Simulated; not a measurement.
```
! title: Lattice dynamics of ThPb3 (Pm-3m)
! method: DFT PBEsol, scalar-relativistic, plane waves, PAW
! program: unnamed code
! settings of one run: cutoff 420 eV, 10×10×10 k-mesh, 2×2×2 q-mesh, Methfessel-Paxton occupations, smearing width 0.2 eV
! cost: 4 runs, 9.3 min in all on 4 threads of Arm Neoverse V1, shared host (the runs of this entry)
! notes: The program’s warnings: eigensolver not converged. The volume was held at that of the database entry and not relaxed, so the modes belong to a cell under -0.78 GPa at this level. With no gap, or one that is small against the smearing, the frequencies hang on the k mesh and the smearing, most of all near Kohn anomalies. Spin-orbit coupling is left out, which can matter for the heavy elements here. A phonon run warned that its eigensolver left some bands unconverged in a pass. These are harmonic frequencies at zero temperature: anharmonic shifts, linewidths and thermal expansion are left out.
! space group (within 0.01 Å): Pm-3m
! volume per atom: 28.6 Å³
! electronic character: no gap on this mesh
! highest optical mode at the zone centre (no LO-TO term): 107 cm⁻¹
! lowest optical zone-centre mode: 70.1 cm⁻¹
! lowest mode on the q mesh (acoustic modes at Γ apart): 34.3 cm⁻¹
! highest frequency on the path or at a solved wavevector: 108 cm⁻¹
! zero-point energy per atom: 12.5 meV
! heat capacity at 300 K: 24.7 J/(mol atoms K)
! vibrational entropy at 300 K: 55.2 J/(mol atoms K)
! Debye temperature (second moment): 132 K
! imaginary modes on the 2×2×2 q mesh: none
CELL_PARAMETERS angstrom
4.85500 0.00000 0.00000
0.00000 4.85500 0.00000
0.00000 0.00000 4.85500
ATOMIC_POSITIONS crystal
Th 0.00000 0.00000 0.00000
Pb 0.00000 0.50000 0.50000
Pb 0.50000 0.00000 0.50000
Pb 0.50000 0.50000 0.00000
```

[Logs are printed without paths, hosts, clocks, repeated set-up lines and the standing remarks that a program may print on its own settings, such as how far it seeks lower states.]

[Hosts, paths, dates, database ids (printed as entryN), source tags and the programs' standing remarks are cut or masked in the printed files.]
